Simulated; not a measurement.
## A ladder of settings on LiCaSi2(111) slab with O (104 atoms)

One fixed geometry of LiCaSi2(111) slab with O (104 atoms) is solved on a ladder of settings. A setting counts as converged where the r.m.s. difference of forces stays under 1 % of the r.m.s. force.

Method: Kohn-Sham DFT, PBE+D4, PAW (set soft_2), plane waves.

### 1. The structure

The cell holds 104 atoms: 24 Li, 24 Ca, 48 Si and 8 O. Cell: a = 17.677 Å, b = 11.345 Å, c = 22.751 Å, α = 90.0°, β = 90.0°, γ = 98.3°. It derives from LiCaSi2 (Pnma, COD entry). Pnma (COD entry) LiCaSi2 (cell 7.98, 3.8, 10.69, 90, 90, 90), (111) slab of 3 repeat layers, 2 x 1 surface cells, 12 Å of vacuum; 8 O on bridge sites; displaced by a Gaussian of 0.03 Å. Regions: slab, 96 atoms (24 Li, 24 Ca and 48 Si); O adsorbates, 8 atoms (8 O). Vacuum lies along c.

Before any run, some limits are plain. Only the Γ point is sampled, in a cell whose shortest periodic width is 11 Å.

### 2. Plane-wave single point

This run is the reference for what follows, at a cutoff of 420 eV.

input.yaml reads:

```yaml
crystal:
  lattice:
    - [17.67715, 0.0, 0.0]
    - [-1.63375, 11.22706, 0.0]
    - [0.0, 0.0, 22.751]
  atoms:
    - { symbol: Li, position: [0.42774, 0.46506, 0.37921] }
    - { symbol: Li, position: [0.22201, 0.9173, 0.3084] }
    - { symbol: Li, position: [0.49106, 0.62354, 0.27707] }
    - { symbol: Li, position: [0.19458, 0.16739, 0.3499] }
    - { symbol: Ca, position: [0.02228, 0.91292, 0.33284] }
    - { symbol: Ca, position: [0.12122, 0.4319, 0.36536] }
    - { symbol: Ca, position: [0.3942, 0.17566, 0.32452] }
    - { symbol: Ca, position: [0.29867, 0.65883, 0.29313] }
    - { symbol: Si, position: [0.03979, 0.64431, 0.38625] }
    - { symbol: Si, position: [0.0579, 0.15316, 0.39373] }
    - { symbol: Si, position: [0.38135, 0.43873, 0.26861] }
    - { symbol: Si, position: [0.36554, 0.93381, 0.26521] }
    - { symbol: Si, position: [0.28542, 0.38099, 0.34175] }
    - { symbol: Si, position: [0.3546, 0.89335, 0.36805] }
    - { symbol: Si, position: [0.13108, 0.71209, 0.31671] }
    - { symbol: Si, position: [0.06132, 0.19217, 0.29024] }
    - { symbol: Li, position: [0.34183, 0.5589, 0.52452] }
    - { symbol: Li, position: [0.14142, 0.01202, 0.45472] }
    - { symbol: Li, position: [0.40605, 0.71582, 0.41923] }
    - { symbol: Li, position: [0.11246, 0.26443, 0.49255] }
    - { symbol: Ca, position: [0.43991, 0.00233, 0.47559] }
    - { symbol: Ca, position: [0.03793, 0.52394, 0.5085] }
    - { symbol: Ca, position: [0.30838, 0.27141, 0.46998] }
    - { symbol: Ca, position: [0.21311, 0.74964, 0.43757] }
    - { symbol: Si, position: [0.45672, 0.748, 0.53322] }
    - { symbol: Si, position: [0.47469, 0.24925, 0.53905] }
    - { symbol: Si, position: [0.29756, 0.53064, 0.41294] }
    - { symbol: Si, position: [0.28046, 0.02436, 0.40722] }
    - { symbol: Si, position: [0.20208, 0.46922, 0.48241] }
    - { symbol: Si, position: [0.27429, 0.99211, 0.51014] }
    - { symbol: Si, position: [0.05089, 0.80692, 0.46159] }
    - { symbol: Si, position: [0.47638, 0.28791, 0.43654] }
    - { symbol: Li, position: [0.25999, 0.65096, 0.66703] }
    - { symbol: Li, position: [0.05152, 0.10477, 0.59438] }
    - { symbol: Li, position: [0.32322, 0.81017, 0.56378] }
    - { symbol: Li, position: [0.02959, 0.36088, 0.63561] }
    - { symbol: Ca, position: [0.35382, 0.09808, 0.61896] }
    - { symbol: Ca, position: [0.45482, 0.61777, 0.65184] }
    - { symbol: Ca, position: [0.22588, 0.36297, 0.61325] }
    - { symbol: Ca, position: [0.12936, 0.84333, 0.57937] }
    - { symbol: Si, position: [0.37302, 0.83982, 0.67455] }
    - { symbol: Si, position: [0.38916, 0.34059, 0.68267] }
    - { symbol: Si, position: [0.20904, 0.62414, 0.55596] }
    - { symbol: Si, position: [0.19497, 0.1198, 0.5538] }
    - { symbol: Si, position: [0.11843, 0.5688, 0.62837] }
    - { symbol: Si, position: [0.18758, 0.07792, 0.65515] }
    - { symbol: Si, position: [0.4668, 0.89584, 0.59984] }
    - { symbol: Si, position: [0.39358, 0.38052, 0.57808] }
    - { symbol: Li, position: [0.92529, 0.46542, 0.38042] }
    - { symbol: Li, position: [0.72218, 0.92211, 0.30902] }
    - { symbol: Li, position: [0.99009, 0.62311, 0.27804] }
    - { symbol: Li, position: [0.69672, 0.17398, 0.34598] }
    - { symbol: Ca, position: [0.52469, 0.9052, 0.33145] }
    - { symbol: Ca, position: [0.61887, 0.43248, 0.36534] }
    - { symbol: Ca, position: [0.89365, 0.17723, 0.32575] }
    - { symbol: Ca, position: [0.79862, 0.65834, 0.29106] }
    - { symbol: Si, position: [0.54057, 0.65364, 0.38805] }
    - { symbol: Si, position: [0.55704, 0.16251, 0.39253] }
    - { symbol: Si, position: [0.87982, 0.4333, 0.26948] }
    - { symbol: Si, position: [0.85923, 0.93222, 0.26313] }
    - { symbol: Si, position: [0.7835, 0.37817, 0.34011] }
    - { symbol: Si, position: [0.85637, 0.88628, 0.36426] }
    - { symbol: Si, position: [0.63716, 0.70726, 0.31579] }
    - { symbol: Si, position: [0.56343, 0.19713, 0.2909] }
    - { symbol: Li, position: [0.84391, 0.5591, 0.52541] }
    - { symbol: Li, position: [0.63788, 0.00994, 0.45233] }
    - { symbol: Li, position: [0.90836, 0.71767, 0.4183] }
    - { symbol: Li, position: [0.61063, 0.26702, 0.49339] }
    - { symbol: Ca, position: [0.94024, 2.0e-05, 0.47317] }
    - { symbol: Ca, position: [0.53824, 0.52531, 0.50579] }
    - { symbol: Ca, position: [0.81053, 0.26592, 0.4692] }
    - { symbol: Ca, position: [0.71213, 0.74939, 0.4357] }
    - { symbol: Si, position: [0.95269, 0.73873, 0.53089] }
    - { symbol: Si, position: [0.97679, 0.25163, 0.5359] }
    - { symbol: Si, position: [0.79279, 0.52898, 0.41224] }
    - { symbol: Si, position: [0.77924, 0.02712, 0.40756] }
    - { symbol: Si, position: [0.69955, 0.47317, 0.48319] }
    - { symbol: Si, position: [0.77487, 0.98851, 0.51078] }
    [... 20 atom lines left out ...]
    - { symbol: O, position: [0.41214, 0.73313, 0.7139] }
    - { symbol: O, position: [0.79161, 0.22629, 0.62569] }
    - { symbol: O, position: [0.46168, 0.96406, 0.64951] }
    - { symbol: O, position: [0.6926, 0.74774, 0.62142] }
    - { symbol: O, position: [0.45954, 0.35108, 0.73587] }
    - { symbol: O, position: [0.96183, 0.97269, 0.64749] }
kpoints:
  mp_grid: { grid: [1, 1, 1] }
hamiltonian:
  xc: pbe
  dispersion: d4
scf:
  occupations: { method: fermi_dirac, width: 0.05 }
output:
  forces: true
  populations: true
  dos:
    method: { smearing: { sigma: 0.08 } }
    de: 0.1
    projected:
      site_lists:
        Ca: [Ca]
        Li: [Li]
        O: [O]
        Si: [Si]
        O_adsorbates: [96, 97, 98, 99, 100, 101, 102, 103]
  eigenvalues: true
  write_density: true
  write_potential: true
  volumetric_format: npy
  elf: true
```

Started as:

```bash
$ dft run input.yaml --threads 8 --pin off --max-ram 15872MiB --backend cpu --events-out ev --progress --plain --runs-dir out
```

Numbers of over 12 decimals in the logs are rounded to 6 here.

What it wrote:

```text
Engine: dft, x86_64-unknown-linux-gnu
Pseudopotentials: kind: paw
Pseudopotential: Li, paw, valence charge 3, recommended cutoff 420 eV (normal), Li.paw
Pseudopotential: Ca, paw, valence charge 10, recommended cutoff 420 eV (normal), Ca.paw
Pseudopotential: Si, paw, valence charge 4, recommended cutoff 420 eV (normal), Si.paw
Pseudopotential: O, paw, valence charge 6, recommended cutoff 420 eV (normal), O.paw
[... 5 lines on functional and potentials left out ...]
Crystal: 104 atoms, lattice volume = 4515.219 Å³
Basis set: ecut = 420 eV, 88243 PW (Γ), exchange–correlation on 240×160×320 points (8 copies of the dense FFT grid, shifted against one another)
Bands: 380, of which v1, the nominal top of the filled ones, is band 276 counted from 1 (275 counted from 0)
Symmetry: 1 space group operations
Space group: P1 (ITA 1), of the structure as read, at distance tolerance 1.7e-4 Å
k-points: 1
[... 9 lines on functional and potentials left out ...]
Initial density: superposition of atomic densities (neutral atoms: chi_scale 0, normalization atom), corrected by the library's trained network
Initial wavefunctions: pseudopotential atomic-orbital guess
Functional: x = pbe(κ = 0.804, μ = 0.219515), c = pbe(β = 0.066725)
SCF iter   1: F=—  HF=-83596.050047 eV  |F-HF|=—  |Δ(HF+E_count)|=         —  Δρ=4.38e-3  dr2=7.10e0  ethr=1.77e-3  ⟨swp⟩=9.0  Hψ=2104  notcnv=0  defer=63
preconditioner: auto → LDOS  [metal: Δε(μ)=0.059 eV  Ē_g=6.147 eV  σ=0.050 eV  W_gap=0.28  n_scr=542 (ndim 8)  ℏωp=9.5 eV  f_vac=0.471  D(μ)=55.48/eV (n_scr^D=258)  β→1.0]
SCF iter   2: F=—  HF=-83595.707260 eV  |F-HF|=—  |Δ(HF+E_count)|=   3.43e-1  Δρ=2.32e-3  dr2=5.23e-1  ethr=1.29e-3  ⟨swp⟩=2.0  Hψ=464  notcnv=0  defer=67
SCF iter   3: F=—  HF=-83595.709406 eV  |F-HF|=—  |Δ(HF+E_count)|=   2.15e-3  Δρ=9.97e-4  dr2=1.15e-1  ethr=9.48e-5  ⟨swp⟩=2.0  Hψ=577  notcnv=0  defer=67
SCF iter   4: F=—  HF=-83595.705285 eV  |F-HF|=—  |Δ(HF+E_count)|=   4.12e-3  Δρ=3.36e-4  dr2=1.69e-2  ethr=2.08e-5  ⟨swp⟩=2.0  Hψ=571  notcnv=0  defer=67
SCF iter   5: F=—  HF=-83595.705130 eV  |F-HF|=—  |Δ(HF+E_count)|=   1.55e-4  Δρ=1.24e-4  dr2=1.55e-3  ethr=3.07e-6  ⟨swp⟩=2.0  Hψ=464  notcnv=0  defer=67
SCF iter   6: F=—  HF=-83595.705399 eV  |F-HF|=—  |Δ(HF+E_count)|=   2.69e-4  Δρ=5.35e-5  dr2=3.62e-4  ethr=2.82e-7  ⟨swp⟩=2.0  Hψ=478  notcnv=0  defer=67
SCF iter   7: F=—  HF=-83595.705401 eV  |F-HF|=—  |Δ(HF+E_count)|=   2.37e-6  Δρ=2.05e-5  dr2=5.71e-5  ethr=6.56e-8  ⟨swp⟩=2.0  Hψ=479  notcnv=0  defer=67
SCF iter   8: F=—  HF=-83595.704381 eV  |F-HF|=—  |Δ(HF+E_count)|=   1.02e-3  Δρ=9.11e-6  dr2=9.01e-6  ethr=1.03e-8  ⟨swp⟩=2.0  Hψ=586  notcnv=0  defer=67
SCF iter   9: F=—  HF=-83595.704390 eV  |F-HF|=—  |Δ(HF+E_count)|=   8.63e-6  Δρ=3.47e-6  dr2=1.43e-6  ethr=1.63e-9  ⟨swp⟩=2.0  Hψ=464  notcnv=0  defer=67
SCF iter  10: F=—  HF=-83595.704391 eV  |F-HF|=—  |Δ(HF+E_count)|=   9.28e-7  Δρ=1.25e-6  dr2=2.04e-7  ethr=2.59e-10  ⟨swp⟩=2.0  Hψ=479  notcnv=0  defer=67
SCF iter  11: F=-83595.704391 eV  HF=-83595.704391 eV  |F-HF|=2.33e-8  |Δ(HF+E_count)|=   1.89e-7  Δρ=4.97e-7  dr2=2.84e-8  ethr=1.81e-11  ⟨swp⟩=32.0  Hψ=3973  notcnv=0
WARN: dispersion: an atom stands within reach of a switch of its C6 between two reference coordination numbers of its element: through that C6 alone, e_disp changes by 0.025 eV or more while the distances to its neighbours run over a stretch of 0.05 Å that contains this geometry (sites counted from 0 in the run's list of atoms or, [...]
SCF 1 converged in 11 iterations: F = -83595.704391 eV  dr2 = 2.84e-8
  greatest PAW one-centre occupation: 1.000 electrons in one spin orbital (limit 2), on the Li atom at site 82 (counted from 0), in its partial waves of l = 0
WARN: The output density's exchange-correlation potential varies sharply where the density is thin. Do not read a vacuum level from v_tot or v_xc, or from such a field of the output density. On a cell that repeats whose density bears no net charge and no dipole along the vacuum's axis use v_es (v_loc + v_h of the components); [...]
SCF converged after 11 iterations
Free energy (F): -83595.704391 eV
Harris-Foulkes:  -83595.704391 eV  (|F-HF|=2.33e-8)
Internal energy: -83595.217556 eV  (E = F + TS)
E sigma→0 (E₀):  -83595.460974 eV
Entropy (-TS):   -0.486835 eV (-4.681 meV/atom)
Fermi energy:    0.273541 eV
--- Per-component energies (eV) ---
  E_band       = -8587.949321
  E_kinetic    = 10487.275763
  E_local      = -185614.080290  (includes V_loc(G=0)·N_el)
  E_nonlocal   = 2367.154365
  E_hartree    = 86909.142051
  E_xc         = -6767.361110
  E_vxc        = -7403.202991  (∫ρ·V_xc dr)
  E_paw        = -46967.935759  (= ΣΔE_a)
  E_vpaw       = -2243.406735  (= ΣTr[D̂ρ^β])
  E_aug_tail   = 0.019796  (compensation charges beyond the density's cutoff)
  E_ewald      = 56004.974490
  E_disp       = -14.406863  (pairwise vdW)
  E_smearing   = -0.486835  (= −TS)
  E_closure    = 0.000000  (closes the sum)
  Σ components = -83595.704391   (vs F -83595.704391, Δ=0.00e0)
--- Forces (eV/Å), atoms counted from 1 ---
  atom   1  Li    -0.00860186     0.10573622     0.21557537
  atom   2  Li     0.11655635    -0.07817887     0.02731548
  atom   3  Li     0.23495709    -0.17166998    -0.12000737
  atom   4  Li     0.11917913     0.12273106    -0.05969923
  atom   5  Ca     0.24349382    -0.11174336    -0.23853233
  atom   6  Ca     0.00692939    -0.11872729    -0.36289292
  atom   7  Ca     0.11212252     0.13168212    -0.19376081
  atom   8  Ca    -0.12599178     0.00241414    -0.07197937
  atom   9  Si     0.01593958     0.76484717     0.45274383
  atom  10  Si    -0.44081841     0.50228389    -0.53454084
  atom  11  Si    -0.40399648    -0.20399081     0.68082073
  atom  12  Si     0.26680934    -0.57857179     0.63353696
  atom  13  Si     0.78170320     0.11142788    -0.84462923
  atom  14  Si     0.35863201    -0.10198747    -0.76912912
[...]
atom 103  O     -2.35227133    -0.23088863    -3.76404208
  atom 104  O     -3.73069171    16.99267670    18.27801364
  max |Σ_I F_I| component: 2.62e-5 eV/Å
--- Band table (eV) ---
  k-point 0: bands = ["-46.5497", "-46.5218", "-46.3042", "-46.2889", [... 364 levels ...], "3.8630", "3.8825", "3.8978", "3.9209", "3.9332", "3.9600", "3.9741", "4.0219", "4.0332", "4.0469", "4.0601", "4.0894"]
--- Löwdin populations: 104 sites ---
  site symbol       q [e]
     0     Li      2.4369
     1     Li      2.4302
     2     Li      2.3910
[...]
103      O      6.8374
  spilling = 0.021862 (of n_electrons = 552.000000)
```

It took 14 s on 8 threads of AMD EPYC 9R45, shared host; peak memory 5.1 GiB; 1.7 min of CPU time.

The program notes that the dispersion model switches parameters near this geometry and the exchange-correlation potential is rough where the density is thin.

Read from the output:

- free energy: -83595.7044 eV
- free energy per atom: -803.8048 eV/atom
- SCF cycles: 11
- r.m.s. force component: 2.556 eV/Å
- longest force: 25.23 eV/Å
- Fermi energy: 0.2735 eV
- levels partly filled by over 2 per cent: 12
- spilling of the projection: 0.02186

The r.m.s. force component of 2.6 eV/Å sets the scale for the differences below.

### 3. Isolated slab (cell lengthened by the program)

Periodic images along the normal couple through the vacuum; this run cuts them off.

input.yaml: that of step 2 with these lines changed.

```diff
@@ -7,2 +7,3 @@
     [... the 104 atom lines of step 2 ...]
+  periodic: [true, true, false]
 kpoints:
@@ -18,3 +19,3 @@
   dos:
-    method: { smearing: { sigma: 0.08 } }
+    method: { smearing: { sigma: 0.15 } }
     de: 0.1
@@ -31,2 +32 @@
   volumetric_format: npy
-  elf: true
```

What it wrote:

```text
Warning: crystal.periodic: the lattice vector that does not repeat stood 0.000° off the slab's normal, 22.751 Å along it as the deck builds it. The run solves the slab on a vector along the normal, 45.311 Å long, with every atom where it was (on the deck's vector they left 12.00 Å outside them, and the widest stretch free of ions among them is 0.63 Å). [...]
crystal.periodic: the lattice vector that does not repeat stood 0.000° off the slab's normal, 22.751 Å along it as the deck builds it. The run solves the slab on a vector along the normal, 45.311 Å long, with every atom where it was (on the deck's vector they left 12.00 Å outside them, [...]
[...]
Crystal: 104 atoms, lattice volume = 8992.455 Å³
Basis set: ecut = 420 eV, 175701 PW (Γ), exchange–correlation on 240×160×640 points (8 copies of the dense FFT grid, shifted against one another)
Bands: 380, of which v1, the nominal top of the filled ones, is band 276 counted from 1 (275 counted from 0)
Symmetry: 1 space group operations
[...]
k-points: 1
[...]
SCF iter   1: F=—  HF=-83595.875049 eV  |F-HF|=—  |Δ(HF+E_count)|=         —  Δρ=2.71e-3  dr2=2.71e0  ethr=1.77e-3  ⟨swp⟩=11.0  Hψ=2360  notcnv=0  defer=66
[...]
SCF iter  11: F=—  HF=-83595.664306 eV  |F-HF|=—  |Δ(HF+E_count)|=   5.01e-7  Δρ=7.78e-7  dr2=1.39e-7  ethr=1.81e-11  ⟨swp⟩=37.0  Hψ=5057  notcnv=0
SCF iter  12: F=-83595.664306 eV  HF=-83595.664306 eV  |F-HF|=1.53e-7  |Δ(HF+E_count)|=   4.02e-7  Δρ=3.51e-7  dr2=2.91e-8  ethr=1.81e-11  ⟨swp⟩=11.0  Hψ=2491  notcnv=0
[...]
SCF 1 converged in 12 iterations: F = -83595.664306 eV  dr2 = 2.91e-8
[...]
SCF converged after 12 iterations
Free energy (F): -83595.664306 eV
[...]
Internal energy: -83595.177698 eV  (E = F + TS)
E sigma→0 (E₀):  -83595.421002 eV
Entropy (-TS):   -0.486608 eV (-4.679 meV/atom)
Fermi energy:    -4.606761 eV
[...]
Σ components = -83595.664306   (vs F -83595.664306, Δ=0.00e0)
--- Forces (eV/Å), atoms counted from 1 ---
  atom   1  Li    -0.00924121     0.10647672     0.21313431
  atom   2  Li     0.11738234    -0.07820328     0.02947189
  atom   3  Li     0.23303943    -0.17194806    -0.11068946
  atom   4  Li     0.11884898     0.12205629    -0.05947379
[...]
atom 104  O     -3.73559434    16.98939616    18.27894746
  max |Σ_I F_I| component: 3.72e-5 eV/Å
--- Band table (eV) ---
[...]
° read free of the cell's end (the report's vacuum.weakly_bound_levels)
--- Löwdin populations: 104 sites ---
  site symbol       q [e]
     0     Li      2.4369
     1     Li      2.4314
     2     Li      2.3933
[...]
103      O      6.8371
  spilling = 0.021859 (of n_electrons = 552.000000)
```

Elapsed: 35 s, on 8 threads; peak memory 9.6 GiB.

The program notes that it set the height of the cell itself.

Forces differ from the reference by 3.8 meV/Å r.m.s., 0.15 % of their size; the energy by +0.39 meV/atom. It took 35 s and 12 cycles; the reference's time can't be set against it, since the two runs asked for unlike analyses.

Read from the output:

- free energy: -83595.6643 eV
- free energy per atom: -803.8045 eV/atom
- SCF cycles: 12
- r.m.s. force component: 2.556 eV/Å
- longest force: 25.23 eV/Å
- Fermi energy: -4.607 eV
- levels partly filled by over 2 per cent: 12
- potential 4.5 Å over the upper face: 4.875 eV
- potential 4.5 Å under the lower face: 4.339 eV
- spilling of the projection: 0.02186

Length of the force by element and coordination:

```csv
element,coordination,atoms,mean length of the force (eV/Å),spread,least,most
Ca,all,24,0.594,0.728,0.123,2.67
Ca,6,3,0.159,0.0156,0.138,0.175
Ca,7,2,0.294,0.0635,0.230,0.357
Ca,8,7,0.692,0.580,0.258,1.79
Ca,9,11,0.634,0.900,0.123,2.67
Ca,10,1,1.38,0,1.38,1.38
Li,all,24,0.290,0.259,0.0469,1.28
Li,3,2,0.317,0.0068,0.31,0.324
Li,4,7,0.417,0.414,0.122,1.28
Li,5,15,0.227,0.124,0.0469,0.574
O,all,8,8.04,8.06,1.49,25.2
O,1,1,4.47,0,4.47,4.47
O,2,3,3.10,1.16,1.49,4.12
O,3,4,12.6,9.28,2.88,25.2
Si,all,48,1.63,4.21,0.0863,25.1
Si,5,10,0.723,0.183,0.343,1.03
Si,6,2,3.44,0.459,2.99,3.90
Si,7,3,0.329,0.0882,0.238,0.448
Si,8,3,1.25,0.218,1.05,1.55
Si,9,30,1.98,5.24,0.0863,25.1
```

By region:

```csv
region,atoms,mean length of the force (eV/Å)
slab,96,1.04
O adsorbates,8,8.04
```

Density of states as counts of states in windows of 1 eV (from the Fermi level), total and the larger projections:

```csv
from (eV),to (eV),total,Si p,Si s,O adsorbates,O p,Ca s
-18,-17,7.6,0.5,0.3,5.7,0.1,0.1
-17,-16,0.1,0.0,0.0,0.1,0.0,0.0
-16,-15,1.9,0.1,0.0,1.7,0.0,0.0
-15,-11,0.0,0.0,0.0,0.0,0.0,0.0
-11,-10,0.5,0.1,0.3,0.0,0.0,0.1
-10,-9,18.0,2.5,12.3,0.6,0.5,1.2
-9,-8,18.1,3.3,10.9,2.3,2.1,0.6
-8,-7,15.6,3.3,9.3,2.1,1.8,0.3
-7,-6,20.3,4.7,9.7,4.9,4.7,0.2
-6,-5,21.9,5.4,10.2,3.8,3.6,0.8
-5,-4,21.3,6.8,7.6,5.3,5.2,0.5
-4,-3,29.7,15.2,1.7,9.6,9.5,1.5
-3,-2,44.4,31.6,3.1,5.0,4.9,1.5
-2,-1,54.8,39.4,3.4,5.3,5.2,1.6
-1,0,50.2,37.6,1.9,2.5,2.4,1.3
0,1,34.7,23.7,1.3,1.5,1.4,0.9
1,2,37.9,16.3,1.8,1.4,1.3,2.0
2,3,59.2,14.9,3.6,1.0,0.8,5.3
```

Between -26 and -18 eV lie 150 more states.

The stored curve holds about 455 of the 552 electrons; the rest, give or take the few that broadening carries across the Fermi level, lie in deeper levels below its range.

The levels nearest the highest filled one (over half full), pooled over k-points and spins:

```csv
level less the highest filled one (eV),occupation
-0.126,1.92
-0.111,1.89
-0.0822,1.81
-0.035,1.58
-0.0303,1.54
0,1.30
0.0451,0.858
0.074,0.594
0.113,0.325
0.142,0.196
0.224,0.041
0.276,0.015
```

Planar average of the electrostatic potential energy along the normal, with the Fermi level as zero, after a running mean with a triangular window 4 Å wide at its base:

```csv
height (Å),potential energy (eV)
0.0,4.34
1.3,4.34
2.5,4.33
3.8,4.05
5.1,1.99
6.5,-2.31
7.8,-4.21
9.1,-4.33
10.3,-4.40
11.6,-4.38
12.9,-4.55
14.2,-4.48
15.4,-1.53
16.7,2.75
18.1,4.68
19.4,4.87
20.7,4.87
21.9,4.87
23.2,4.87
24.5,4.87
25.8,4.87
27.0,4.87
28.5,4.87
29.7,4.87
31.0,4.87
32.3,4.86
33.6,4.70
34.8,4.45
36.1,4.34
37.4,4.34
38.7,4.34
40.1,4.34
41.3,4.34
42.6,4.34
43.9,4.34
45.2,4.34
```

[end of part 1 of 3]

[Logs are printed without paths, hosts, clocks, repeated set-up lines and the standing remarks that a program may print on its own settings, such as how far it seeks lower states.]

[Hosts, paths, dates, database ids (printed as entryN), source tags and the programs' standing remarks are cut or masked in the printed files.]
